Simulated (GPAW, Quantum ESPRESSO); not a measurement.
# O K ELNES/XANES of YOF (R-3m) from DFT, part 2 of 2

Aim: the near-edge shape at the O K edge of YOF (R-3m), and what the core hole does to it.

GPAW 26.7.0; X-ray absorption from dipole matrix elements to empty bands, plane-wave PAW LDA.

So far. Step 2 (The field without a hole): The mesh shows a gap of 4.86 eV, so the hole is first treated in a charged cell, without the excited electron. Step 3 (Spectrum without a core hole, O atom 5): Main maxima below 24 eV (height): 0.7 eV (1.03), 2.1 eV (1.25), 5.0 eV (2.69), 8.9 eV (1.00), 11.2 eV (1.15) and 19.6 eV (0.87). A K edge sees empty p states; the first features are O p mixed into the empty d states of the Y neighbours, and the broad ones above probably into the cations' higher empty bands.

## 5. Spectrum with FCH, O atom 5

The holes are 6.6 Å apart. In GPAW the data set carries the hole's charge, so charge=0 means a charged cell and charge=-1 a neutral one. The excited electron is left out and a uniform background balances the charge. After the field has converged, empty bands are computed with the density fixed and the dipole matrix elements are summed.

File xas.py:

```python
import numpy as np
from ase import Atoms
from ase.parallel import parprint, paropen
from gpaw import GPAW, PW, FermiDirac, Mixer, MixerDif, setup_paths
from gpaw.test import gen
setup_paths.insert(0, '.')
gen('O', name='fch1s', xcname='LDA', corehole=(1, 0, 1), write_xml=True)
from gpaw.mpi import world
world.barrier()

atoms = Atoms('Y6F6O6',
    cell=[[-5.6955, -3.28829846, 0],
     [5.6955, -3.28829846, 0],
     [1.8985, 1.09609949, 6.29666667]],
    scaled_positions=[[0.7588, 0, 0.2764],
     [0.42546667, 0.33333333, 0.2764],
     [0.09213333, 0.66666667, 0.2764],
     [0.2412, 0, 0.7236],
     [0.90786667, 0.33333333, 0.7236],
     [0.57453333, 0.66666667, 0.7236],
     [0.628, 0, 0.884],
     [0.29466667, 0.33333333, 0.884],
     [0.96133333, 0.66666667, 0.884],
     [0.372, 0, 0.116],
     [0.03866667, 0.33333333, 0.116],
     [0.70533333, 0.66666667, 0.116],
     [0.883, 0, 0.649],
     [0.54966667, 0.33333333, 0.649],
     [0.21633333, 0.66666667, 0.649],
     [0.117, 0, 0.351],
     [0.78366667, 0.33333333, 0.351],
     [0.45033333, 0.66666667, 0.351]],
    pbc=True)
atoms.calc = calc = GPAW(legacy_gpaw=True, mode=PW(500, force_complex_dtype=True), xc='LDA', setups={12: 'fch1s'},
    kpts={'size': (3, 3, 3), 'gamma': True}, occupations=FermiDirac(0.02),
    charge=0, mixer=Mixer(0.1, 5, 50), maxiter=150,
    convergence={'density': 0.0001, 'eigenstates': 1e-6}, txt='scf.txt')
energy = atoms.get_potential_energy() + calc.get_reference_energy()
ef = calc.get_fermi_level()
out = dict(energy=energy, fermi=ef, forces=atoms.get_forces().tolist())
parprint(f'all-electron energy {energy:.4f} eV, Fermi level {ef:.4f} eV')
ev = np.array([[calc.get_eigenvalues(k, s) for k in range(len(calc.get_ibz_k_points()))] for s in range(calc.get_number_of_spins())])
out['homo'], out['lumo'], out['counts'] = ev[ev < ef].max(), ev[ev > ef].min(), sorted(set((ev < ef).sum((0, 2)).tolist()))
out['filled'] = (ev[:, 0] < ef).sum(1).tolist()

from ase.units import Ha
from gpaw.xas import dipole_matrix_elements
nb = int(calc.get_number_of_electrons() / 2) + 173
top, nb = nb, nb + 8 + nb // 12
nscf = calc.fixed_density(kpts={'size': (4, 4, 3), 'gamma': True}, nbands=nb,
    convergence={'bands': top, 'eigenstates': 5e-3}, maxiter=60, txt='nscf.txt')
cell = atoms.cell.array
ops = [cell.T @ U.T @ np.linalg.inv(cell.T) for U in nscf.wfs.kd.symmetry.op_scc]
filled = [72]  # bands filled in the ground state, by spin
E = np.arange(-6, 34, 0.1)
fwhm = np.interp(E, [4, 25], [0.9, 3.5])
Y, X, zero, highest = 0, 0, 1e9, 1e9
for spin in range(nscf.get_number_of_spins()):
    wfs = nscf.wfs
    mine = wfs.bd.get_slice()  # this rank's bands
    A = dipole_matrix_elements(wfs.setups[12])
    eps = np.zeros((wfs.kd.nibzkpts, nb))
    d = np.zeros((3, A.shape[1], wfs.kd.nibzkpts, nb), complex)
    for kpt in wfs.kpt_u:
        if kpt.s == spin and 12 in kpt.P_ani:
            eps[kpt.k, mine] = kpt.eps_n * Ha
            d[:, :, kpt.k, mine] = (kpt.weight * wfs.nspins / 2) ** 0.5 * np.inner(A, kpt.P_ani[12])
    world.sum(eps)
    world.sum(d)
    T = np.einsum('amkn,bmkn->abkn', d, d.conj()).real
    T = sum(np.einsum('ai,ijkn,bj->abkn', R, T, R) for R in ops) / len(ops)
    empty = np.ones_like(eps, bool) & (np.arange(nb) >= filled[spin])
    zero, highest = min(zero, eps[empty].min()), min(highest, eps[:, top - 1].min())
    lines = [(eps, T, empty)] if spin == 0 else lines + [(eps, T, empty)]
for eps, T, empty in lines:
    f = np.einsum('aakn->akn', T).reshape(3, -1)
    x = eps.ravel() - zero
    w = np.interp(x, E, fwhm) / 2.35482
    g = np.exp(-0.5 * ((E[:, None] - x) / w) ** 2) / (w * (2 * np.pi) ** 0.5)
    Y = Y + (f * empty.ravel()) @ g.T
    X = X + (f * ~empty.ravel()) @ g.T
out.update(E=E.round(2).tolist(), xas=Y.tolist(), xes=X.tolist(), zero=zero, valid=highest - zero, nk=len(eps), nb=nb)
for i in range(0, len(E), 10):
    parprint(f'{E[i]:7.2f}', *(f'{v:10.3e}' for v in Y[:, i]))
import json
with paropen('out.json', 'w') as f:
    json.dump(out, f)
```

The run is started by

```sh
OMP_NUM_THREADS=1 mpirun -n 4 gpaw python xas.py
```

Numbers of over 12 decimals in the logs are rounded to 6 here.

Log:

```text
Input parameters:
  convergence: {density: 0.0001,
                eigenstates: 1e-06}
  kpts: {gamma: True,
         size: (3, 3, 3)}
  maxiter: 150
  mixer: {backend: pulay,
          beta: 0.1,
          method: separate,
          nmaxold: 5,
          weight: 50}
  mode: {ecut: 500.0,
         force_complex_dtype: True,
         name: pw}
  occupations: {fixmagmom: False,
                name: fermi-dirac,
                width: 0.02}
  setups: {12: fch1s}

Initialize ...

[... PAW data sets ...]

Reference energy: -579737.852976  # eV

Spin-paired calculation

[... convergence settings ...]
Symmetries present (total): 1
  [... symmetry matrices ...]

27 k-points: 3 x 3 x 3 Monkhorst-Pack grid
14 k-points in the irreducible part of the Brillouin zone
       k-points in crystal coordinates                weights
   0:     0.00000000    0.00000000    0.00000000          1/27
   1:     0.00000000    0.00000000    0.33333333          2/27
   2:     0.00000000    0.33333333   -0.33333333          2/27
   3:     0.00000000    0.33333333    0.00000000          2/27
   4:     0.00000000    0.33333333    0.33333333          2/27
   5:     0.33333333   -0.33333333   -0.33333333          2/27
   6:     0.33333333   -0.33333333    0.00000000          2/27
   7:     0.33333333   -0.33333333    0.33333333          2/27
   8:     0.33333333    0.00000000   -0.33333333          2/27
   9:     0.33333333    0.00000000    0.00000000          2/27
          ...
  13:     0.33333333    0.33333333    0.33333333          2/27

Wave functions: Plane wave expansion
  Cutoff energy: 500.000 eV
  Number of coefficients (min, max): 5929, 6017
  Pulay-stress correction: 0.000000 eV/Ang^3 (de/decut=0.000000)
  Using FFTW library
  Wavefunction extrapolation:
    Improved wavefunction reuse through dual PAW basis

Occupation numbers: Fermi-Dirac:
  width: 0.0200  # eV

Eigensolver
   Davidson(niter=2)

Densities:
  Coarse grid: 35*35*35 grid
  Fine grid: 70*70*70 grid
  Total Charge: 1.000000

Density mixing:
  Method: separate
  Backend: pulay
  Linear mixing parameter: 0.1
  old densities: 5
  Width of damping distribution: 1.1
  Damping of long wavelength oscillations: 50

[... Hamiltonian set-up ...]
Number of atoms: 18
Number of atomic orbitals: 126
Number of bands in calculation: 91
Number of valence electrons: 144
Bands to converge: occupied

... initialized

Initializing position-dependent things.

Density initialized from atomic densities
Creating initial wave functions:
  91 bands from LCAO basis set

              F        F
                   Y
                F
        O   Y    O   Y     O
                   O

        Y   O F  Y   O F   Y

                F

Atomic positions and initial magnetic moments

Positions:
   0 Y     -3.797000   -2.192199    1.740399    ( 0.0000,  0.0000,  0.0000)
   1 Y     -0.000000   -2.192199    1.740399    ( 0.0000,  0.0000,  0.0000)
   2 Y      3.797000   -2.192199    1.740399    ( 0.0000,  0.0000,  0.0000)
   3 Y      0.000000    0.000000    4.556268    ( 0.0000,  0.0000,  0.0000)
   4 Y     -1.898500   -3.288298    4.556268    ( 0.0000,  0.0000,  0.0000)
   5 Y      1.898500   -3.288298    4.556268    ( 0.0000,  0.0000,  0.0000)
   6 F     -1.898500   -1.096099    5.566253    ( 0.0000,  0.0000,  0.0000)
[...]
15 O     -0.000000    0.000000    2.210130    ( 0.0000,  0.0000,  0.0000)
  16 O     -1.898500   -3.288298    2.210130    ( 0.0000,  0.0000,  0.0000)
  17 O      1.898500   -3.288298    2.210130    ( 0.0000,  0.0000,  0.0000)

Unit cell:
           periodic     x           y           z      points  spacing
  1. axis:    yes   -5.695500   -3.288298    0.000000    35     0.1558
  2. axis:    yes    5.695500   -3.288298    0.000000    35     0.1627
  3. axis:    yes    1.898500    1.096099    6.296667    35     0.1799

  Lengths:   6.576597   6.576597   6.667364
  Angles:   80.537752 109.195680 120.000000

Effective grid spacing dv^(1/3) = 0.1765

iter:   1  -195.792361
iter:   2  -185.958519   -0.82  -1.00
iter:   3  -175.159043   -0.07  -1.10
iter:   4  -174.995737   -1.62  -1.39
iter:   5  -174.622270   -1.47  -1.48
iter:   6  -174.759516   -1.07  -1.82
iter:   7  -174.376314   -1.79  -1.86
iter:   8  -174.401395   -2.67  -2.47
iter:   9  -174.366671c  -2.78  -2.42
iter:  10  -174.361279c  -2.77  -2.74
iter:  11  -174.360669c  -4.23  -3.20
iter:  12  -174.360360c  -4.41  -3.27
iter:  13  -174.360192c  -4.84  -3.54
iter:  14  -174.360172c  -5.51  -3.90
iter:  15  -174.360169c  -6.54c -4.04c

Converged after 15 iterations.

Dipole moment: (-0.160985, -0.092946, 0.348479) |e|*Ang

Energy contributions relative to reference atoms: (reference = -579737.852976)

Kinetic:        +73.221372
Potential:     -109.647122
External:        +0.000000
XC:            -137.692583
Entropy (-ST):   -0.000000
Local:           -0.241837
SIC:             +0.000000
--------------------------
Free energy:   -174.360169
Extrapolated:  -174.360169

Showing only first 2 kpts
 Kpt  Band  Eigenvalues  Occupancy
  0    70      4.62018    2.00000
  0    71      4.64858    2.00000
  0    72      9.26211    0.00000
  0    73      9.27080    0.00000

  1    70      4.61728    2.00000
  1    71      4.63356    2.00000
  1    72      9.26239    0.00000
[...]
Fermi level: 5.47083

Gap: 4.614 eV
Transition (v -> c):
  (s=0, k=0, n=71, [0.00, 0.00, 0.00]) -> (s=0, k=0, n=72, [0.00, 0.00, 0.00])
No difference between direct/indirect transitions

Forces in eV/Ang:
  0 Y     0.03518    0.02030   -2.37715
  1 Y     0.00057   -0.04028   -0.38789
  2 Y    -0.03461    0.02064   -0.38790
  3 Y    -1.81187   -1.04613    0.71776
  4 Y     1.84148   -1.09880    0.70677
  5 Y    -0.03081    2.14420    0.70672
  6 F    -0.34040   -0.19653   -0.03798
[...]
15 O     0.57647    0.33285    1.56193
 16 O    -0.57849    0.33394    1.60129
 17 O    -0.00010   -0.66806    1.60133
Scalar-relativistic atomic LDA calculation for O (Oxygen, Z=8)
Core hole in 1s state (1s occupation: 1.0)
300 radial gridpoints.
|------------------------------------------------|
|------------------------------------------------|
[... the atom generator's iteration count ...]

Energy contributions:
-------------------------
Kinetic:      +54.046737
XC:            -5.876031
Potential:   -102.458324
-------------------------
Total:        -54.287618

state      eigenvalue         ekin         rmax
-----------------------------------------------
1s^1.0 :   -21.731873    30.611423        0.127
2s^2.0 :    -1.594915     4.066245        0.801
2p^4.0 :    -1.067100     3.825706        0.682
-----------------------------------------------
(units: Bohr and Hartree)

Generating PAW setup
Kinetic energy of the core from tauc = 30.636371
Cutoffs:
rc(s)=1.300
rc(p)=1.130
rc(d)=1.170
rc(vbar)=1.300
rc(comp)=1.260
rc(nct)=1.300

Kinetic energy of the core states: 30.611423
Charge: 1.0
Core electrons: 1.0
Valence electrons: 6.0
Pseudo-core charge: 0.000198
Shape function alpha=6.299
Pseudo-electron charge 5.280306
state    eigenvalue         norm
--------------------------------
2s(2) :    -1.594915     1.065643
*s    :    -0.594915
2p(4) :    -1.067100     0.787205
*p    :    -0.067100
*d    :     0.000000
--------------------------------

Diagonalizing with gridspacing h=0.050

state   all-electron     PAW
-------------------------------
2s:      -1.594915    -1.596334
2p:      -1.067100    -1.073375
*d:                   -0.060686
*f:                   -0.013559
-------------------------------
all-electron energy -579912.2131 eV, Fermi level 5.4708 eV
[...]
31.00  6.518e-05  6.518e-05  5.354e-05
  32.00  6.680e-05  6.681e-05  5.613e-05
  33.00  6.437e-05  6.435e-05  5.947e-05
```

The O K spectrum, O atom 5, full core hole (charged cell) (energy from the lowest empty level; intensity scaled to a mean of 1 over the first 20 eV; polarised curves are means over the symmetry-equivalent atoms):

```tsv
E (eV)	isotropic	ε ⊥ c	ε ∥ c
-2.0	0.00	0.00	0.00
-1.5	0.00	0.00	0.00
-1.0	0.00	0.01	0.00
-0.5	0.09	0.12	0.03
0.0	0.62	0.77	0.32
0.5	1.41	1.53	1.17
1.0	1.41	1.15	1.93
1.5	1.20	0.61	2.37
2.0	1.19	0.73	2.11
2.5	1.03	1.01	1.06
3.0	0.92	0.97	0.83
3.5	1.49	1.48	1.51
4.0	2.56	2.71	2.25
4.5	2.63	3.09	1.72
5.0	1.91	2.38	0.97
5.5	1.02	1.16	0.72
6.0	0.53	0.44	0.71
6.5	0.41	0.28	0.68
7.0	0.45	0.40	0.56
7.5	0.64	0.71	0.49
8.0	0.89	1.07	0.54
8.5	1.03	1.20	0.69
9.0	1.00	1.08	0.85
9.5	0.96	0.95	0.98
10.0	0.99	0.95	1.06
10.5	1.06	1.02	1.12
11.0	1.08	1.06	1.13
11.5	1.03	1.01	1.06
12.0	0.92	0.89	0.98
12.5	0.85	0.79	0.97
13.0	0.83	0.74	1.00
13.5	0.82	0.75	0.97
14.0	0.80	0.77	0.86
14.5	0.76	0.76	0.75
15.0	0.71	0.73	0.68
15.5	0.68	0.69	0.67
16.0	0.66	0.66	0.67
16.5	0.65	0.65	0.65
17.0	0.66	0.68	0.62
17.5	0.69	0.73	0.60
18.0	0.74	0.80	0.63
18.5	0.80	0.85	0.70
19.0	0.85	0.87	0.80
19.5	0.87	0.85	0.90
20.0	0.84	0.79	0.96
20.5	0.78	0.70	0.95
21.0	0.70	0.60	0.89
21.5	0.62	0.53	0.81
22.0	0.57	0.48	0.73
22.5	0.54	0.47	0.68
23.0	0.53	0.48	0.65
23.5	0.54	0.49	0.63
24.0	0.55	0.51	0.61
24.5	0.56	0.54	0.58
25.0	0.58	0.58	0.57
25.5	0.61	0.64	0.56
26.0	0.66	0.71	0.56
26.5	0.73	0.81	0.59
27.0	0.81	0.90	0.64
27.5	0.89	0.98	0.70
28.0	0.94	1.03	0.76
28.5	0.97	1.05	0.80
29.0	0.96	1.04	0.82
29.5	0.94	1.01	0.82
30.0	0.92	0.98	0.81
30.5	0.91	0.97	0.80
31.0	0.92	0.97	0.80
31.5	0.93	0.99	0.81
32.0	0.95	1.00	0.84
```

Main maxima below 24 eV (height): 0.7 eV (1.53), 4.3 eV (2.76), 8.6 eV (1.03), 10.9 eV (1.08) and 19.5 eV (0.87). 

The hole costs E(hole) − E(ground) = 526.26 eV, and the lowest empty level of the hole cell on the spectrum's mesh lies at 9.26 eV, which puts the zero at 535.52 eV. One term is added: -8.83 eV, since the hole is spin-paired here and a spin-polarised one costs that much less in the free atom (computed apart). The photon energy is then 526.69 eV. The functional and the charged cell's background leave an error in such absolute values: in the free atom LDA prices this hole 4.1 eV below PBE (computed apart), and PBE is itself good to a few eV.

## 6. Excitation energy, O atom 5

With the excited electron kept in the cell the system stays neutral, and the energy difference is an excitation energy by itself. In a small cell that electron takes up a good share of the lowest empty band, or all of one, which shifts the value from the true onset.

Changed against the first core-hole run: core hole to XCH, with the smearing that suits a partly filled band.

File scf.py:

```python
import numpy as np
from ase import Atoms
from ase.parallel import parprint, paropen
from gpaw import GPAW, PW, FermiDirac, Mixer, MixerDif, setup_paths
from gpaw.test import gen
setup_paths.insert(0, '.')
gen('O', name='fch1s', xcname='LDA', corehole=(1, 0, 1), write_xml=True)
from gpaw.mpi import world
world.barrier()

atoms = Atoms('Y6F6O6',
    cell=[[-5.6955, -3.28829846, 0],
     [5.6955, -3.28829846, 0],
     [1.8985, 1.09609949, 6.29666667]],
    scaled_positions=[[0.7588, 0, 0.2764],
     [0.42546667, 0.33333333, 0.2764],
     [0.09213333, 0.66666667, 0.2764],
     [0.2412, 0, 0.7236],
     [0.90786667, 0.33333333, 0.7236],
     [0.57453333, 0.66666667, 0.7236],
     [0.628, 0, 0.884],
     [0.29466667, 0.33333333, 0.884],
     [0.96133333, 0.66666667, 0.884],
     [0.372, 0, 0.116],
     [0.03866667, 0.33333333, 0.116],
     [0.70533333, 0.66666667, 0.116],
     [0.883, 0, 0.649],
     [0.54966667, 0.33333333, 0.649],
     [0.21633333, 0.66666667, 0.649],
     [0.117, 0, 0.351],
     [0.78366667, 0.33333333, 0.351],
     [0.45033333, 0.66666667, 0.351]],
    pbc=True)
atoms.calc = calc = GPAW(legacy_gpaw=True, mode=PW(500, force_complex_dtype=True), xc='LDA', setups={12: 'fch1s'},
    kpts={'size': (3, 3, 3), 'gamma': True}, occupations=FermiDirac(0.04),
    charge=-1, mixer=Mixer(0.1, 5, 50), maxiter=150,
    convergence={'density': 0.0001, 'eigenstates': 1e-6}, txt='scf.txt')
energy = atoms.get_potential_energy() + calc.get_reference_energy()
ef = calc.get_fermi_level()
out = dict(energy=energy, fermi=ef, forces=atoms.get_forces().tolist())
parprint(f'all-electron energy {energy:.4f} eV, Fermi level {ef:.4f} eV')
ev = np.array([[calc.get_eigenvalues(k, s) for k in range(len(calc.get_ibz_k_points()))] for s in range(calc.get_number_of_spins())])
out['homo'], out['lumo'], out['counts'] = ev[ev < ef].max(), ev[ev > ef].min(), sorted(set((ev < ef).sum((0, 2)).tolist()))
out['filled'] = (ev[:, 0] < ef).sum(1).tolist()
import json
with paropen('out.json', 'w') as f:
    json.dump(out, f)
```

The run is started by

```sh
OMP_NUM_THREADS=1 mpirun -n 4 gpaw python scf.py
```

Log:

```text
Input parameters:
  charge: -1
  convergence: {density: 0.0001,
                eigenstates: 1e-06}
  kpts: {gamma: True,
         size: (3, 3, 3)}
  maxiter: 150
  mixer: {backend: pulay,
          beta: 0.1,
          method: separate,
          nmaxold: 5,
          weight: 50}
  mode: {ecut: 500.0,
         force_complex_dtype: True,
         name: pw}
  occupations: {fixmagmom: False,
[...]
2s(2) :    -1.594915     1.065643
*s    :    -0.594915
2p(4) :    -1.067100     0.787205
*p    :    -0.067100
*d    :     0.000000
--------------------------------

Diagonalizing with gridspacing h=0.050

state   all-electron     PAW
-------------------------------
2s:      -1.594915    -1.596334
2p:      -1.067100    -1.073375
*d:                   -0.060686
*f:                   -0.013559
-------------------------------
all-electron energy -579902.7353 eV, Fermi level 9.6571 eV
[key lines of the parts left out:]
Converged after 16 iterations.
Dipole moment: (-0.156083, -0.090122, 0.281326) |e|*Ang
Free energy:   -164.906757
Fermi level: 9.65708
```

The total-energy difference is 535.74 eV. With the free-atom term of -8.83 eV for this edge, the photon energy is 526.90 eV.

## 7. What the core hole does

Both curves are counted from their own zero, so only the shift of weight within the empty states shows.

```tsv
E (eV)	no hole	FCH
-2.0	0.00	0.00
-1.0	0.00	0.00
0.0	0.46	0.62
1.0	0.98	1.41
2.0	1.25	1.19
3.0	0.80	0.92
4.0	1.30	2.56
5.0	2.69	1.91
6.0	1.39	0.53
7.0	0.47	0.45
8.0	0.82	0.89
9.0	1.00	1.00
10.0	0.95	0.99
11.0	1.14	1.08
12.0	1.01	0.92
13.0	0.88	0.83
14.0	0.88	0.80
15.0	0.78	0.71
16.0	0.68	0.66
17.0	0.64	0.66
18.0	0.71	0.74
19.0	0.84	0.85
20.0	0.85	0.84
21.0	0.71	0.70
22.0	0.56	0.57
23.0	0.49	0.53
24.0	0.48	0.55
25.0	0.47	0.58
26.0	0.50	0.66
27.0	0.59	0.81
28.0	0.70	0.94
29.0	0.76	0.96
30.0	0.76	0.92
31.0	0.77	0.92
32.0	0.82	0.95
```

With each curve scaled to its own mean, the area from −2 to 6 eV with the hole is 8.9 against 8.3, and the centre of weight from −1 to 20 eV moves by -0.3 eV (first and strongest maxima below 20 eV: 0.7 eV (1.03), 2.1 eV (1.25), 5.0 eV (2.69) and 11.2 eV (1.15) without the hole, 0.7 eV (1.53), 4.3 eV (2.76) and 10.9 eV (1.08) with it), while the pattern of peaks shifts by -0.6 eV; the shape changes all the same, by 34 % r.m.s.

## 8. Runs not followed above

These runs aren't followed: redraws of a spectrum that repeat one shown, runs with a planted fault or a state judged unsound, or a program's part that gave no sound spectrum.

| program | step | status | elapsed |
| --- | --- | --- | --- |
| Quantum ESPRESSO | ground state | crashed | 53 s |

## 9. Outcome

| Property | Result |
| --- | --- |
| absorber and edge | O K, atom 5 of the ground-state input (counted from 1) |
| surroundings | 3 Y at 2.24 Å and 1 Y at 2.35 Å (distorted tetrahedral, site symmetry 3m) |
| highest intensity below 16 eV | 4.3 eV above the zero, height 2.76 |
| photon energy of the zero, with the added terms | 526.7 eV (raw 535.5 eV; LDA puts this hole about 4 eV below PBE, itself good to a few eV) |

The O K edge of atom 5, with 3 Y at 2.24 Å and 1 Y at 2.35 Å (distorted tetrahedral, site symmetry 3m), has its highest intensity of the first 16 eV at 4.3 eV above the zero, near 531 eV in photon energy (LDA puts this hole about 4 eV below PBE, itself good to a few eV), 2.8 times the mean level of the first 20 eV (Gaussian full width 0.9 eV up to 4 eV, rising linearly to 3.5 eV at 25 eV). With each curve scaled to its own mean, the area from −2 to 6 eV with the hole is 8.9 against 8.3, and the centre of weight from −1 to 20 eV moves by -0.3 eV (first and strongest maxima below 20 eV: 0.7 eV (1.03), 2.1 eV (1.25), 5.0 eV (2.69) and 11.2 eV (1.15) without the hole, 0.7 eV (1.53), 4.3 eV (2.76) and 10.9 eV (1.08) with it), while the pattern of peaks shifts by -0.6 eV; the shape changes all the same, by 34 % r.m.s. The neutral-cell energy lies +0.2 eV from the charged-cell zero, a gap made of the charged-cell error and of where the added electron settles. At the O K edge of atom 5 polarisation matters most near 1.7 eV, where the curves differ by 1.9 on this scale. The same cell was also set up in Quantum ESPRESSO; that part failed, was judged unsound or used a data set known to give false states; its runs are listed without their results. The mesh is coarse (0.33 Å⁻¹ between points), so small maxima may be mesh ripples. Lifetime broadening is put in by hand, and intensities beyond about 20 eV depend on it and on the partial waves; weight that the partial waves miss at high energy is lost. The structure is a published determination, not relaxed.

[Banner, clock and machine lines of the logs are left out without a mark of their own.]

[Logs are printed without paths, hosts, clocks, repeated set-up lines and the standing remarks that a program may print on its own settings, such as how far it seeks lower states.]

[Hosts, paths, dates, database ids (printed as entryN), source tags and the programs' standing remarks are cut or masked in the printed files.]

[Lists of maxima count a maximum above −3 eV only where it reaches 4 % of the highest in the window and stands out from its surroundings by 2 % of it (1.5 % where it reaches 55 %); shoulders and weaker maxima are passed over, and of the rest the first, up to two pre-edge ones and the few strongest are named.]

[This study's Quantum ESPRESSO runs used version 7.5.]
